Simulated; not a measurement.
# What ZrPbO3 (Pm-3m) distorts into, part 2 of 2

Wanted: the energy along a soft mode of ZrPbO3 (Pm-3m) and the structure at the end.

DFT PBEsol, scalar-relativistic, plane waves, PAW; PAW set soft_1.

So far, highest frequency on the path or at a solved wavevector (cm⁻¹): step 2 (response at finite wavevector) 834. Also lowest frequency on the path (cm⁻¹): step 2 -182.

**6. Relaxation from the frozen mode**

Starting from the lowest point found, all atoms and the cell are let go, so that strain and other modes of the same symmetry can join in.

Input file input.yaml:

```yaml
crystal:
  lattice:
    - [4.1411716751, 4.1411716751, 0.0]
    - [4.1411716751, 0.0, 4.1411716751]
    - [4.1411716751, 0.0, -4.1411716751]
  atoms:
    - { symbol: Zr, position: [0.0, 0.0, 0.0] }
    - { symbol: Zr, position: [0.0, 0.5, 0.5] }
    - { symbol: Pb, position: [0.5, 0.25, 0.75] }
    - { symbol: Pb, position: [0.5, 0.75, 0.25] }
    - { symbol: O, position: [-0.0546401327, 0.25, 0.3046401327] }
    - { symbol: O, position: [0.0546401327, 0.75, 0.6953598673] }
    - { symbol: O, position: [-0.0546401327, 0.3046401327, 0.8046401327] }
    - { symbol: O, position: [0.0546401327, 0.6953598673, 0.1953598673] }
    - { symbol: O, position: [0.5, 0.8046401327, 0.75] }
    - { symbol: O, position: [0.5, 0.1953598673, 0.25] }
kpoints:
  mp_grid: { grid: [8, 8, 8] }
hamiltonian:
  xc: pbesol
  pseudopotentials: { kind: paw, paw: { folder: soft_1 }, xc_functional: pbe }
scf:
  occupations: { method: fixed }
output:
  forces: true
  stress: true
  eigenvalues: true
  write_density: true
  write_potential: true
  elf: true
  volumetric_format: npy
relax:
  adjacent_minimum: "off"
  f_tol: 0.002
  max_steps: 120
  cell: { stress_tol: 0.03 }
```

Command:

```console
dft run input.yaml --threads 4 --pin off --max-ram 10240MiB --backend cpu --events-out ev --progress --plain --runs-dir out
```

Numbers of over 12 decimals in the logs are rounded to 6 here.

Log:

```text
[...]
Crystal: 10 atoms, lattice volume = 142.036 Å³
Basis set: ecut = 420 eV, 2733 PW (Γ), exchange–correlation on 80×80×80 points (8 copies of the dense FFT grid, shifted against one another)
Bands: 54, of which v1, the nominal top of the filled ones, is band 44 counted from 1 (43 counted from 0)
Symmetry: 12 space group operations
[...]
k-points: 65 of 512
[...]
SCF iter   1: F=—  HF=-35148.627636 eV  |F-HF|=—  |Δ(HF+E_count)|=         —  Δρ=5.17e-2  dr2=6.51e0  ethr=3.10e-3  ⟨swp⟩=4.9  Hψ=11446  notcnv=0  defer=471
[...]
SCF iter   8: F=-35146.517750 eV  HF=-35146.517750 eV  |F-HF|=1.77e-8  |Δ(HF+E_count)|=   1.70e-7  Δρ=5.49e-6  dr2=4.50e-8  ethr=1.14e-10  ⟨swp⟩=17.0  Hψ=30480  notcnv=0
SCF 1 converged in 8 iterations: F = -35146.517750 eV  dr2 = 4.50e-8
[...]
relax step   1: F+E_penalty+E_count = -35146.51774999 eV  Δ(F+E_penalty+E_count) = +0.000e0 eV  max|allowed force component| = 1.197e-1 eV/Å  Δτ_max = 0.0000 Å  P = -2.137 GPa  Ω = 142.036 Å³  (8 SCF iters, dr2 threshold 1.00e-7 eV, accepted)
Crystal: 10 atoms, lattice volume = 138.290 Å³
Basis set: ecut = 420 eV, 2721 PW (Γ), exchange–correlation on 80×80×80 points (8 copies of the dense FFT grid, shifted against one another)
[...]
iter 1 solved again at ethr=2.23e-5 eV; its pass at ethr=3.10e-3 eV (dr2=1.96e-2 eV) is discarded
[...]
SCF iter   6: F=-35146.570716 eV  HF=-35146.570716 eV  |F-HF|=8.50e-9  |Δ(HF+E_count)|=   4.80e-7  Δρ=4.30e-6  dr2=2.14e-8  ethr=7.20e-10  ⟨swp⟩=6.7  Hψ=22477  notcnv=0
SCF 2 converged in 6 iterations: F = -35146.570716 eV  dr2 = 2.14e-8
relax step   2: F+E_penalty+E_count = -35146.57071624 eV  Δ(F+E_penalty+E_count) = -5.297e-2 eV  max|allowed force component| = 5.640e-2 eV/Å  Δτ_max = 0.0539 Å  P = +1.741 GPa  Ω = 138.290 Å³  energy of the carried Pulay correction = +7.756e-3 eV  (6 SCF iters, dr2 threshold 1.00e-6 eV, accepted)
Crystal: 10 atoms, lattice volume = 139.017 Å³
[...]
SCF iter   5: F=-35146.578258 eV  HF=-35146.578258 eV  |F-HF|=4.01e-8  |Δ(HF+E_count)|=   4.01e-7  Δρ=8.73e-6  dr2=9.44e-8  ethr=1.14e-9  ⟨swp⟩=18.6  Hψ=33539  notcnv=0
SCF 3 converged in 5 iterations: F = -35146.578258 eV  dr2 = 9.44e-8
  Residual-converged pass: ⟨swp⟩=1.1  Hψ=3774  notcnv=0  max |occ|·‖R‖ = 7.1e-9 eV (tolerance 1.0e-8 eV)  dr2=9.44e-8  dr2_onsite=1.28e-9  max |Δocc| = 0.0e0
relax step   3: F+E_penalty+E_count = -35146.57825797 eV  Δ(F+E_penalty+E_count) = -7.542e-3 eV  max|allowed force component| = 2.892e-2 eV/Å  Δτ_max = 0.0056 Å  P = +0.888 GPa  Ω = 139.017 Å³  energy of the carried Pulay correction = +6.233e-3 eV  (5 SCF iters, dr2 threshold 1.00e-6 eV, accepted)
[...]
relax step   4: F+E_penalty+E_count = -35146.58053900 eV  Δ(F+E_penalty+E_count) = -2.281e-3 eV  max|allowed force component| = 3.168e-3 eV/Å  Δτ_max = 0.0120 Å  P = -0.082 GPa  Ω = 139.631 Å³  energy of the carried Pulay correction = +4.956e-3 eV  (5 SCF iters, dr2 threshold 1.00e-6 eV, accepted)
[...]
relax step   5: F+E_penalty+E_count = -35146.58067638 eV  Δ(F+E_penalty+E_count) = -1.374e-4 eV  max|allowed force component| = 2.023e-4 eV/Å  Δτ_max = 0.0012 Å  P = -0.001 GPa  Ω = 139.582 Å³  energy of the carried Pulay correction = +5.058e-3 eV  (5 SCF iters, dr2 threshold 2.63e-8 eV, accepted)
[...]
relax step   6: F+E_penalty+E_count = -35146.57627396 eV  Δ(F+E_penalty+E_count) = +4.402e-3 eV  max|allowed force component| = 1.945e-4 eV/Å  Δτ_max = 0.0000 Å  P = -0.063 GPa  Ω = 139.582 Å³  stress off target by 8.44e-2 GPa  SCF on the basis re-selected at this cell (its energy is not comparable with the rows above)  (5 SCF iters)
[...]
relax step   7: F+E_penalty+E_count = -35146.57640574 eV  Δ(F+E_penalty+E_count) = -1.318e-4 eV  max|allowed force component| = 3.375e-5 eV/Å  Δτ_max = 0.0003 Å  P = -0.000 GPa  Ω = 139.525 Å³  energy of the carried Pulay correction = +1.176e-4 eV  (4 SCF iters, dr2 threshold 1.78e-8 eV, accepted)
[...]
SCF iter   5: F=-35146.576237 eV  HF=-35146.576237 eV  |F-HF|=7.28e-12  |Δ(HF+E_count)|=  2.91e-11  Δρ=7.79e-8  dr2=5.83e-12  ethr=1.00e-12  ⟨swp⟩=13.1  Hψ=21692  notcnv=0
SCF 8 converged in 5 iterations: F = -35146.576237 eV  dr2 = 5.83e-12
relax step   8: F+E_penalty+E_count = -35146.57623704 eV  Δ(F+E_penalty+E_count) = +1.687e-4 eV  max|allowed force component| = 3.835e-5 eV/Å  Δτ_max = 0.0000 Å  P = -0.001 GPa  Ω = 139.525 Å³  stress off target by 3.59e-3 GPa  SCF on the basis re-selected at this cell (its energy is not comparable with the rows above)  (5 SCF iters)
[...]
SCF converged after 5 iterations
Free energy (F): -35146.576237 eV
[...]
Internal energy: -35146.576237 eV  (E = F + TS)
E sigma→0 (E₀):  -35146.576237 eV
Fermi energy:    10.294867 eV
[...]
--- Forces (eV/Å), atoms counted from 1 ---
  atom   1  Zr    -0.00000000     0.00000000     0.00000000
  atom   2  Zr    -0.00000000    -0.00000000    -0.00000000
  atom   3  Pb     0.00000000    -0.00000000     0.00000000
  atom   4  Pb    -0.00000000     0.00000000    -0.00000000
  atom   5  O      0.00000000     0.00003835     0.00003835
  atom   6  O     -0.00000000    -0.00003835    -0.00003835
  atom   7  O     -0.00003835     0.00003835     0.00000000
  atom   8  O      0.00003835    -0.00003835    -0.00000000
  atom   9  O     -0.00003835    -0.00000000    -0.00003835
  atom  10  O      0.00003835     0.00000000     0.00003835
  max |Σ_I F_I| component: 2.89e-18 eV/Å
--- Stress (GPa, compression-positive) ---
       -0.001254      -0.001169       0.001169
       -0.001169      -0.001254       0.001169
        0.001169       0.001169      -0.001254
  P = ⅓ Tr σ = -0.0013 GPa (-0.013 kbar)
--- Band table (eV; the first three rows and the last of 65) ---
  k-point 0: bands = [... 40 lower, 9.4495, 9.5340, 9.5340, 9.6980, 13.5650, 13.5709, 13.5709, 16.0844, ... 6 higher]
  k-point 1: bands = [... 40 lower, 9.2607, 9.5268, 9.6063, 9.8096, 13.6902, 13.7091, 13.7208, 15.7613, ... 6 higher]
  k-point 2: bands = [... 40 lower, 9.1080, 9.4482, 9.5784, 9.8681, 13.9816, 14.0049, 14.0873, 14.9643, ... 6 higher]
  k-point 64: bands = [... 40 lower, 8.9739, 8.9739, 9.8663, 9.8663, 13.1590, 13.1590, 15.1642, 15.1642, ... 6 higher]
--- Relaxed structure (6 steps of the walk, 6 accepted, 2 SCFs on fresh bases) ---
  F+E_penalty+E_count = -35146.57623704 eV   max|allowed force component| = 3.835e-5 eV/Å   (the final SCF, on the basis selected at the relaxed cell)
  cell:  # Å, volume = 139.5252 Å³
    - [4.102106, 4.102106, 0.029134]
    - [4.131239, 0.0, 4.131239]
    - [4.102106, -0.029134, -4.102106]
  atoms:
    - { symbol: Zr, position: [0, 0, 1.989759700240108e-19] }
    - { symbol: Zr, position: [-3.1170812458958252e-19, 0.5, 0.500000] }
    - { symbol: Pb, position: [0.5, 0.250000, 0.75] }
    - { symbol: Pb, position: [0.5, 0.75, 0.250000] }
    - { symbol: O, position: [-0.066695, 0.25, 0.316695] }
    - { symbol: O, position: [0.066695, 0.750000, 0.683305] }
    - { symbol: O, position: [-0.066695, 0.316695, 0.816695] }
    - { symbol: O, position: [0.066695, 0.683305, 0.183305] }
    - { symbol: O, position: [0.500000, 0.816695, 0.750000] }
    - { symbol: O, position: [0.500000, 0.183305, 0.250000] }
```

Run time: 67 s. Hardware: 4 threads of Intel Xeon Platinum 8259CL at 2.50GHz (Skylake/Cascade Lake), shared host; peak memory 0.83 GiB; 4.2 min of CPU time.

Step by step:

| step | energy less that of the first step (eV) | largest force component (eV/Å) | pressure (GPa) | volume (Å³) |
| --- | --- | --- | --- | --- |
| 1 | 0.0000 | 0.1197 | -2.14 | 142.04 |
| 2 | -0.0530 | 0.0564 | 1.74 | 138.29 |
| 3 | -0.0605 | 0.0289 | 0.89 | 139.02 |
| 4 | -0.0628 | 0.0032 | -0.08 | 139.63 |
| 5 | -0.0629 | 0.0002 | 0.00 | 139.58 |
| 6* | -0.0585 | 0.0002 | -0.06 | 139.58 |
| 7 | -0.0587 | 0.0000 | 0.00 | 139.53 |
| 8* | -0.0585 | 0.0000 | 0.00 | 139.53 |

Relaxation steps marked * repeat the geometry before them on a plane-wave basis chosen anew for their cell, so energy and pressure can jump there.

Forces are held to the 12 operations that the run works with; a distortion that breaks them can't arise in this run.

| conventional cell, symmetrised | before | after | change |
| --- | --- | --- | --- |
| a (Å) | 5.857 | 5.842 | -0.2 % |
| b (Å) | 5.857 | 5.842 | -0.2 % |
| c (Å) | 14.345 | 14.160 | -1.3 % |
| volume (Å³/atom) | 14.20 | 13.95 | -1.8 % |

The atoms that moved most (Å, as changes of fractional coordinates times the final cell):

| atom | dx | dy | dz | length |
| --- | --- | --- | --- | --- |
| O7 | 0.050 | -0.050 | 0.000 | 0.070 |
| O5 | 0.000 | -0.050 | -0.050 | 0.070 |
| O8 | -0.050 | 0.050 | 0.000 | 0.070 |
| O10 | -0.050 | 0.000 | -0.050 | 0.070 |
| O6 | 0.000 | 0.050 | 0.050 | 0.070 |
| O9 | 0.050 | 0.000 | 0.050 | 0.070 |

Numbers from this step:

| Property | Result |
| --- | --- |
| pressure | -0.001254 GPa |
| gap on the k-mesh | 2.691 eV |
| volume per atom | 13.95 Å³ |

Valence density in the ac plane of the conventional cell at fractional y = 0.000, with atoms of Zr and Pb and O within 0.2 Å of it. It is the smooth field of the valence electrons, not physical close to the nuclei.

Values in e/Å³, 24 rows by 16 columns, each cell a mean:
```
3.7 2.7 0.9 0.2 0.1 0.1 0.1 0.1 0.1 0.1 0.3 0.5 0.5 0.6 1.9 3.5
0.8 0.5 0.3 0.2 0.1 0.1 0.1 0.1 0.1 0.4 1.1 2.1 1.6 0.7 0.5 0.7
0.1 0.1 0.1 0.1 0.1 0.1 0.1 0.1 0.1 0.3 0.9 1.5 1.1 0.5 0.2 0.1
0.2 0.1 0.1 0.1 0.1 0.1 0.1 0.1 0.1 0.1 0.2 0.3 0.2 0.2 0.1 0.2
1.9 1.1 0.4 0.2 0.2 0.4 0.8 1.0 0.5 0.2 0.1 0.1 0.1 0.3 0.8 1.6
6.4 4.0 1.4 0.4 0.4 1.6 5.0 6.0 2.4 0.5 0.1 0.1 0.2 0.7 2.7 5.6
5.2 3.2 1.1 0.3 0.3 1.2 3.6 4.3 1.8 0.4 0.1 0.1 0.1 0.6 2.2 4.5
1.0 0.6 0.3 0.1 0.1 0.2 0.4 0.5 0.3 0.1 0.1 0.1 0.1 0.2 0.4 0.9
0.1 0.1 0.1 0.1 0.1 0.1 0.1 0.1 0.1 0.2 0.3 0.4 0.4 0.2 0.1 0.1
0.1 0.1 0.1 0.1 0.1 0.1 0.1 0.1 0.1 0.4 1.1 2.0 1.5 0.6 0.2 0.1
1.6 1.0 0.4 0.2 0.1 0.1 0.1 0.1 0.1 0.3 0.9 1.6 1.3 0.7 0.7 1.4
4.0 3.3 1.1 0.2 0.1 0.1 0.1 0.0 0.1 0.1 0.2 0.3 0.3 0.6 2.3 3.9
3.7 2.8 1.0 0.5 0.5 0.4 0.2 0.1 0.1 0.1 0.1 0.1 0.1 0.4 1.9 3.5
0.8 0.6 0.5 1.1 2.1 1.6 0.6 0.2 0.1 0.1 0.1 0.1 0.2 0.2 0.4 0.7
0.1 0.1 0.3 0.8 1.5 1.2 0.5 0.2 0.1 0.1 0.1 0.1 0.1 0.1 0.1 0.1
0.2 0.2 0.1 0.2 0.3 0.2 0.2 0.1 0.1 0.1 0.1 0.1 0.1 0.1 0.1 0.2
1.9 1.2 0.4 0.1 0.1 0.1 0.1 0.3 0.8 1.0 0.6 0.2 0.1 0.3 0.8 1.6
6.4 4.0 1.4 0.3 0.1 0.1 0.3 1.2 4.6 6.1 3.0 0.7 0.3 0.7 2.7 5.6
5.2 3.2 1.1 0.3 0.1 0.1 0.2 1.0 3.3 4.4 2.2 0.6 0.2 0.6 2.1 4.5
1.0 0.6 0.3 0.1 0.1 0.1 0.1 0.2 0.4 0.5 0.3 0.1 0.1 0.2 0.4 0.9
0.1 0.1 0.2 0.3 0.4 0.4 0.2 0.1 0.1 0.1 0.1 0.1 0.1 0.1 0.1 0.1
0.1 0.2 0.4 1.1 2.0 1.6 0.6 0.2 0.1 0.1 0.1 0.1 0.1 0.1 0.1 0.1
1.6 1.0 0.6 0.9 1.6 1.2 0.5 0.2 0.1 0.1 0.1 0.1 0.2 0.2 0.6 1.4
4.0 3.3 1.2 0.4 0.3 0.2 0.1 0.1 0.0 0.1 0.1 0.1 0.2 0.5 2.3 3.9
```
Columns run along a (5.8 Å), rows up along c (14.2 Å), edges of the conventional cell, whose origin can differ from the input's. Atoms in or near the plane, at fractional coordinates: Zr at (0.00, 0.50), Zr at (0.00, 0.00), Pb at (0.00, 0.75), Pb at (0.00, 0.25), O at (0.57, 0.25), O at (0.43, 0.75).

Electrostatic potential energy in the ac plane of the conventional cell at fractional y = 0.000, with atoms of Zr and Pb and O within 0.2 Å of it. With pseudopotentials it is smooth inside the atoms' cores, unlike the true potential.

Values in eV, 24 rows by 16 columns, each cell a mean:
```
-39 -34 -12   7  13  15  15  14  15  15  14  12  10  -1 -26 -38
 -9  -2   7  12  14  15  14  14  14  13   2 -12  -6   8   2  -7
 11  12  14  15  15  15  14  13  13  13   7  -4   2  13  13  11
  9  11  13  14  15  15  14  13  13  14  14  15  15  14  12  10
-21 -13   2  11  14  13   7   5  11  14  15  14  12   7  -7 -19
-26 -30 -18   6  12  -4 -27 -30 -13  12  15  14  10  -6 -29 -28
-28 -29 -13   7  13   2 -19 -23  -6  13  15  14  10  -2 -25 -29
-10  -3   7  12  14  15  12  11  13  14  15  15  13  10   2  -8
 11  12  14  15  15  15  14  13  13  14  14  13  14  14  13  12
  9  11  13  14  15  15  14  13  13  13   2 -13  -5  11  12  10
-22 -12   3  11  14  15  14  14  14  14   7  -5   0   6  -5 -19
-40 -38 -16   6  13  15  15  15  15  15  15  14  10  -4 -31 -40
-39 -34 -11   7  11  13  15  15  14  15  15  14  10  -1 -26 -38
 -9  -2   7   2 -13  -6  11  14  14  14  15  15  13  10   2  -7
 11  12  13   8  -4   1  12  13  13  13  14  15  15  14  13  11
  9  11  13  14  15  15  14  14  13  14  15  15  15  14  12  10
-21 -13   2  11  14  15  15  13   7   5  11  14  13   7  -7 -19
-26 -30 -18   5  12  15  15   1 -25 -31 -17   9  10  -5 -29 -28
-28 -29 -14   7  13  15  15   5 -18 -23  -9  11  11  -2 -25 -29
-10  -3   7  12  14  15  15  14  12  11  14  15  13  10   1  -8
 11  12  14  14  13  13  14  13  13  13  14  15  15  14  13  12
  9  11  12   4 -12  -6  10  13  13  13  14  15  15  14  12  10
-21 -12   3   5  -5   1  12  14  14  14  15  14  13   7  -5 -19
-40 -38 -16   6  13  15  15  15  15  15  15  14  10  -4 -31 -40
```
Columns run along a (5.8 Å; values clipped at the 3rd and 97th percentile), rows up along c (14.2 Å), edges of the conventional cell, whose origin can differ from the input's. Atoms in or near the plane, at fractional coordinates: Zr at (0.00, 0.50), Zr at (0.00, 0.00), Pb at (0.00, 0.75), Pb at (0.00, 0.25), O at (0.57, 0.25), O at (0.43, 0.75).

ELF in the ac plane of the conventional cell at fractional y = 0.000, with atoms of Zr and Pb and O within 0.2 Å of it. It is the smooth field of the valence electrons, not physical close to the nuclei.

Values, 24 rows by 16 columns, each cell a mean:
```
0.60 0.71 0.42 0.11 0.09 0.07 0.04 0.04 0.08 0.24 0.47 0.56 0.42 0.27 0.62 0.68
0.37 0.26 0.16 0.22 0.23 0.12 0.05 0.06 0.17 0.49 0.74 0.79 0.79 0.55 0.24 0.33
0.06 0.08 0.14 0.21 0.19 0.10 0.06 0.06 0.15 0.44 0.71 0.78 0.76 0.61 0.26 0.07
0.20 0.15 0.10 0.07 0.06 0.09 0.14 0.14 0.10 0.14 0.30 0.42 0.36 0.21 0.15 0.18
0.40 0.42 0.31 0.13 0.20 0.51 0.68 0.70 0.57 0.30 0.10 0.06 0.11 0.26 0.39 0.41
0.06 0.23 0.41 0.21 0.40 0.76 0.65 0.60 0.78 0.66 0.25 0.06 0.22 0.44 0.37 0.10
0.14 0.30 0.40 0.20 0.36 0.74 0.73 0.69 0.77 0.60 0.22 0.06 0.19 0.42 0.41 0.19
0.40 0.37 0.24 0.10 0.12 0.35 0.53 0.55 0.40 0.19 0.09 0.10 0.11 0.19 0.32 0.40
0.12 0.10 0.09 0.09 0.08 0.07 0.07 0.08 0.09 0.22 0.45 0.58 0.52 0.32 0.15 0.12
0.06 0.08 0.15 0.25 0.23 0.12 0.06 0.07 0.17 0.50 0.76 0.79 0.79 0.66 0.27 0.08
0.57 0.41 0.18 0.17 0.20 0.11 0.05 0.05 0.14 0.44 0.71 0.78 0.73 0.45 0.33 0.52
0.46 0.73 0.50 0.10 0.10 0.09 0.05 0.03 0.05 0.15 0.31 0.40 0.28 0.30 0.69 0.58
0.60 0.69 0.41 0.32 0.54 0.53 0.34 0.12 0.04 0.04 0.06 0.09 0.09 0.22 0.65 0.68
0.37 0.27 0.38 0.72 0.80 0.79 0.64 0.29 0.08 0.05 0.08 0.19 0.25 0.16 0.18 0.33
0.06 0.14 0.46 0.73 0.78 0.76 0.59 0.25 0.08 0.06 0.07 0.15 0.22 0.18 0.10 0.06
0.20 0.16 0.16 0.29 0.42 0.37 0.21 0.11 0.13 0.15 0.11 0.07 0.07 0.08 0.13 0.18
0.40 0.42 0.33 0.17 0.07 0.07 0.19 0.46 0.66 0.70 0.61 0.33 0.11 0.23 0.39 0.41
0.06 0.24 0.47 0.34 0.09 0.12 0.49 0.77 0.68 0.58 0.76 0.62 0.20 0.33 0.35 0.10
0.14 0.30 0.45 0.30 0.09 0.10 0.43 0.74 0.75 0.68 0.77 0.57 0.18 0.32 0.39 0.19
0.40 0.36 0.25 0.14 0.10 0.09 0.12 0.30 0.50 0.56 0.45 0.22 0.08 0.17 0.32 0.40
0.12 0.12 0.23 0.44 0.58 0.53 0.32 0.12 0.08 0.08 0.07 0.07 0.09 0.09 0.09 0.11
0.06 0.14 0.50 0.77 0.79 0.78 0.64 0.30 0.09 0.06 0.08 0.18 0.26 0.20 0.11 0.07
0.57 0.40 0.31 0.64 0.78 0.75 0.58 0.26 0.08 0.05 0.07 0.15 0.20 0.16 0.31 0.52
0.46 0.73 0.47 0.20 0.37 0.37 0.23 0.09 0.04 0.04 0.07 0.10 0.08 0.27 0.71 0.58
```
Columns run along a (5.8 Å), rows up along c (14.2 Å), edges of the conventional cell, whose origin can differ from the input's. Atoms in or near the plane, at fractional coordinates: Zr at (0.00, 0.50), Zr at (0.00, 0.00), Pb at (0.00, 0.75), Pb at (0.00, 0.25), O at (0.57, 0.25), O at (0.43, 0.75).

The distorted start has space group R-3c; the relaxation ends in R-3c.

**7. The new phase in its own primitive cell**

The relaxed structure is symmetrised, reduced to its primitive cell and relaxed tightly, as its phonons need.

Input file input.yaml:

```yaml
crystal:
  lattice:
    - [2.9212273969, 1.686571424, 4.7198830095]
    - [-2.9212273969, 1.686571424, 4.7198830095]
    - [0.0, -3.373142848, 4.7198830095]
  atoms:
    - { symbol: Zr, position: [0.5, 0.5, 0.5] }
    - { symbol: Zr, position: [0.0, 0.0, 0.0] }
    - { symbol: Pb, position: [0.75, 0.75, 0.75] }
    - { symbol: Pb, position: [0.25, 0.25, 0.25] }
    - { symbol: O, position: [0.75, 0.183304512, 0.316695488] }
    - { symbol: O, position: [0.25, 0.816695488, 0.683304512] }
    - { symbol: O, position: [0.816695488, 0.683304512, 0.25] }
    - { symbol: O, position: [0.183304512, 0.316695488, 0.75] }
    - { symbol: O, position: [0.316695488, 0.75, 0.183304512] }
    - { symbol: O, position: [0.683304512, 0.25, 0.816695488] }
kpoints:
  mp_grid: { grid: [6, 6, 6] }
hamiltonian:
  xc: pbesol
  pseudopotentials: { kind: paw, paw: { folder: soft_1 }, xc_functional: pbe }
scf:
  occupations: { method: fixed }
output:
  forces: true
  stress: true
  eigenvalues: true
relax:
  adjacent_minimum: "off"
  f_tol: 0.001
  max_steps: 60
  cell: { stress_tol: 0.01 }
```

Log:

```text
[...]
Crystal: 10 atoms, lattice volume = 139.525 Å³
Basis set: ecut = 420 eV, 2727 PW (Γ), exchange–correlation on 80×80×80 points (8 copies of the dense FFT grid, shifted against one another)
Bands: 54, of which v1, the nominal top of the filled ones, is band 44 counted from 1 (43 counted from 0)
Symmetry: 12 space group operations
[...]
k-points: 32 of 216
[...]
- { symbol: Pb, position: [0.750000, 0.750000, 0.750000] }
    - { symbol: Pb, position: [0.250000, 0.250000, 0.250000] }
    - { symbol: O, position: [0.75, 0.183305, 0.316695] }
    - { symbol: O, position: [0.250000, 0.816695, 0.683304512] }
    - { symbol: O, position: [0.816695488, 0.683305, 0.250000] }
    - { symbol: O, position: [0.183305, 0.316695, 0.75] }
    - { symbol: O, position: [0.316695, 0.75, 0.183305] }
    - { symbol: O, position: [0.683304512, 0.250000, 0.816695488] }
[key lines of the parts left out:]
SCF converged after 5 iterations
Free energy (F): -35146.576371 eV
Fermi energy:    10.294878 eV
P = ⅓ Tr σ = -0.0010 GPa (-0.010 kbar)
```

It took 9.5 s on 4 threads; peak memory 0.69 GiB; 35 s of CPU time.

Little changed from the start: no atom moved by 0.005 Å and no cell edge by 0.1 %.

Numbers from this step:

- pressure: -0.001008 GPa
- direct gap on mesh: 2.691 eV

The largest force component left is 0.045 meV/Å and the pressure is -0.001 GPa, within the tolerances set. The cell now holds 13.95 Å³/atom.

**8. Summary of results**

- unstable mode of the parent: q = (-0.5, -0.5, -0.5), 182i cm⁻¹
- depth at the lowest point sampled: 37.4 meV/atom
- largest atomic shift at that point: 0.32 Å
- space group reached (within 0.01 Å): R-3c
- energy gained over the parent (first relaxation, on the mesh of the frozen mode): 43.3 meV/atom
- volume per atom, phase reached: 14.0 Å³
- gap on the k-mesh, phase reached: 2.69 eV

In words: Along this mode the structure falls into R-3c, 43.3 meV/atom below the parent. At the parent's cell the well is 37.45 meV/atom deep on the steps tried, with its lowest point at a shift of 0.32 Å. Relaxing atoms and cell changes the gain by +5.85 meV/atom against the lowest step (energies at zero smearing). The modes of the phase reached were not computed on this path. Of the 4 patterns followed to their end from this parent, this one ends 3.04 meV/atom above the lowest, Imma. Each path keeps the symmetry of its pattern, so a lower phase may lie along a pattern not tried. The q mesh stands for a supercell only 8.3 Å across, so branches between the solved wavevectors are rough. Spin-orbit coupling is left out, which can matter for the heavy elements here. The PAW files were made for PBE and serve the other functionals too.

[Logs are printed without paths, hosts, clocks, repeated set-up lines and the standing remarks that a program may print on its own settings, such as how far it seeks lower states.]

[Hosts, paths, dates, database ids (printed as entryN), source tags and the programs' standing remarks are cut or masked in the printed files.]
